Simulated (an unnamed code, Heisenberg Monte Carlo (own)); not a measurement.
## Two sublattices by hand: the ordering temperature of FeNi

FeNi holds two kinds of magnetic site. Work out the mean-field ordering temperature by hand from the computed couplings, and check the program's value.

Main program and level: unnamed code; PBEsol; plane-wave spin-polarised DFT, collinear, default PAW files, exchange couplings from one run's states.

## 1. The starting structure

It takes space group R-3m (No. 166, trigonal). Conventional cell: a = 2.516 Å, b = 2.516 Å, c = 12.395 Å, α = 90.00°, β = 90.00°, γ = 120.00°. Fe has 6 Fe at 2.52 Å and 6 Ni at 2.53 Å nearest. Ni has 6 Ni at 2.52 Å and 6 Fe at 2.53 Å nearest. Farther neighbours are not listed.

As a file:

```cif
data_structure
_symmetry_space_group_name_H-M 'P 1'
_symmetry_Int_Tables_number 1
_cell_length_a 4.3795
_cell_length_b 4.3795
_cell_length_c 4.3795
_cell_angle_alpha 33.384
_cell_angle_beta 33.384
_cell_angle_gamma 33.384
_cell_volume 22.65
loop_
_atom_site_label
_atom_site_type_symbol
_atom_site_fract_x
_atom_site_fract_y
_atom_site_fract_z
_atom_site_occupancy
Fe1 Fe 0.00000 0.00000 0.00000 1
Ni2 Ni 0.50000 0.50000 0.50000 1
```

## 2. Given

The input, input.yaml:

```yaml
crystal:
  lattice:
    - [1.2579322376, 0.726267516, 4.1316480627]
    - [-1.2579322376, 0.726267516, 4.1316480627]
    - [0.0, -1.452535032, 4.1316480627]
  atoms:
    - { symbol: Fe, position: [0.0, 0.0, 0.0], spin: 2.5 }
    - { symbol: Ni, position: [0.5, 0.5, 0.5], spin: 0.7 }
magnetization:
  spin_polarized: true
kpoints:
  mp_grid: { grid: [16, 16, 16] }
  band_path:
    path:
      - [0.0, 0.0, 0.0]
      - [0.5, 0.5, 0.5]
      - [0.8127338969, 0.1872661031, 0.5]
      - [0.5, -0.1872661031, 0.1872661031]
      - [0.5, 0.0, 0.0]
      - [0.0, 0.0, 0.0]
      - [0.3436330515, -0.3436330515, 0.0]
    npoints: 11
hamiltonian:
  xc: pbesol
scf:
  occupations: { method: fermi_dirac, width: 0.1 }
  lower_state_search: "off"
output:
  write_bands: true
  eigenstates:
    nscf_kmesh: { grid: [16, 16, 16] }
    top_band: c25
    exchange_couplings: { magnetic: [{ species: Fe }, { species: Ni }] }
checkpoint:
  read: ground.run
```

Command:

```bash
dft run input.yaml --threads 2 --pin off --max-ram 5120MiB --backend cpu --events-out ev --progress --plain --runs-dir out
```

Numbers of over 12 decimals in the logs are rounded to 6 here.

Log:

```text
[...]
k-point 0 ↑: bands = [... 13 lower, 15.4555, 15.4555, 16.5147, 16.5147, 17.3235, 17.3235, 17.4451, 23.6635, ... 2 higher]
  k-point 1 ↑: bands = [... 13 lower, 15.4315, 15.4959, 16.4712, 16.5258, 16.5735, 17.3029, 18.3297, 23.7126, ... 2 higher]
  k-point 2 ↑: bands = [... 13 lower, 15.5790, 15.6252, 15.9310, 16.3665, 16.5666, 17.2452, 19.3557, 23.8836, ... 2 higher]
  k-point 416 ↓: bands = [... 13 lower, 16.9135, 17.3426, 17.3426, 17.9681, 17.9681, 19.4550, 19.4550, 32.0589, ... 2 higher]
[key lines of the parts left out:]
SCF converged after 3 iterations
Magnetization: 3.1853 μB (18.5927 up, 15.4073 down)
Free energy (F): -10253.793721 eV
Fermi energy:    17.925410 eV
```

Elapsed: 48 min, on 2 threads of Arm Neoverse V2, shared host; peak memory 1.7 GiB.

This run about the ferromagnetic state, at constrained moments, gave the couplings below, with E = −Σ J_ij e_i·e_j over ordered pairs of unit vectors. The magnetic atoms fall into two kinds: Fe(A) (Fe1) and Ni(B) (Ni2). For one atom of each kind the table lists the shells whose term z × |J| reaches 3 % of the larger total from either end (a cut chosen so that the result stays within 4 % of the full sum); s is +1 for parallel and −1 for opposed moments in this state.

| from | to | distance (Å) | z | s | J (meV) | z s J (meV) |
| --- | --- | --- | --- | --- | --- | --- |
| Fe(A) | Fe(A) | 2.52 | 6 | +1 | 12.5 | 75 |
| Fe(A) | Fe(A) | 4.36 | 6 | +1 | -8.25 | -49.5 |
| Fe(A) | Fe(A) | 5.03 | 6 | +1 | 1.53 | 9.18 |
| Fe(A) | Fe(A) | 5.05 | 6 | +1 | -3.47 | -20.8 |
| Fe(A) | Fe(A) | 5.64 | 12 | +1 | 0.514 | 6.17 |
| Fe(A) | Fe(A) | 6.67 | 12 | +1 | -0.637 | -7.64 |
| Fe(A) | Fe(A) | 7.55 | 6 | +1 | 0.849 | 5.09 |
| Fe(A) | Ni(B) | 2.53 | 6 | +1 | 11.5 | 69 |
| Fe(A) | Ni(B) | 3.56 | 6 | +1 | 1.32 | 7.92 |
| Fe(A) | Ni(B) | 4.36 | 12 | +1 | 1 | 12 |
| Fe(A) | Ni(B) | 5.63 | 12 | +1 | 0.444 | 5.33 |
| Ni(B) | Fe(A) | 2.53 | 6 | +1 | 11.5 | 69 |
| Ni(B) | Fe(A) | 3.56 | 6 | +1 | 1.32 | 7.92 |
| Ni(B) | Fe(A) | 4.36 | 12 | +1 | 1 | 12 |
| Ni(B) | Fe(A) | 5.63 | 12 | +1 | 0.444 | 5.33 |
| Ni(B) | Ni(B) | 2.52 | 6 | +1 | 5.93 | 35.6 |

## 3. The molecular fields

Let m_A and m_B be the thermal means along each atom's own direction. Each pair counts twice, so an atom of kind a feels h_a = 2 Σ_b M_ab m_b, with M_ab the sum of z s J from a to the atoms of kind b. For classical unit spins m_a ≈ h_a/(3 k_BT) near the transition, so order sets in where k_BT = (2/3) λ, with λ the largest eigenvalue of M.

| M (meV) | to Fe(A) | to Ni(B) |
| --- | --- | --- |
| from Fe(A) | 17.48 | 94.25 |
| from Ni(B) | 94.25 | 35.58 |

λ = (M_AA + M_BB)/2 + √[((M_AA − M_BB)/2)² + M_AB M_BA] = 26.53 + √[(-9.051)² + 8883] = 121 meV, so T = 2 × 121.2 / (3 × 0.08617) = 938 K. The program, with all shells, gives 925 K.

## 4. Outcome

| Item | Value |
| --- | --- |
| largest eigenvalue of M | 121 meV |
| mean-field temperature by hand | 938 K |
| mean-field temperature of the program | 925 K |

In words: The 2 × 2 matrix gives a mean-field temperature of 938 K, 1.4 % from the program's value. The eigenvector has m_B/m_A = 1.1: just below the transition both kinds order alike. With fluctuations the other estimates are 636 K by Tyablikov, 674 K by Monte Carlo (own code), smoothed heat-capacity peak and 749 K by its susceptibility peak.

**Limits.** On simple test lattices, Monte Carlo cells of this size put the heat-capacity peak about 5 % under the transition. This exercise is set only for crystals whose listed pairs give the program's mean-field value within 4 %, so that agreement is no test of the method. Temperatures are for classical spins of fixed length. Moments collapsed or turned in other starts, so a Heisenberg model is a rough guide here. The cell is a computed entry of a database, at its computed volume; whether it is the phase that this substance takes at low temperature was not checked, so the results belong to this structure alone. The program's own search for lower states was off in the run that this rests on.

[Logs and program files are shortened in this print: banners, set-up blocks, solver, clock and traceback lines can be left out without a mark of their own.]

[Logs are printed without paths, hosts, clocks, repeated set-up lines and the standing remarks that a program may print on its own settings, such as how far it seeks lower states.]

[Hosts, paths, dates, database ids (printed as entryN), source tags and the programs' standing remarks are cut or masked in the printed files.]

[Where a cell is said to come from a database of computed structures, the database is the Materials Project.]
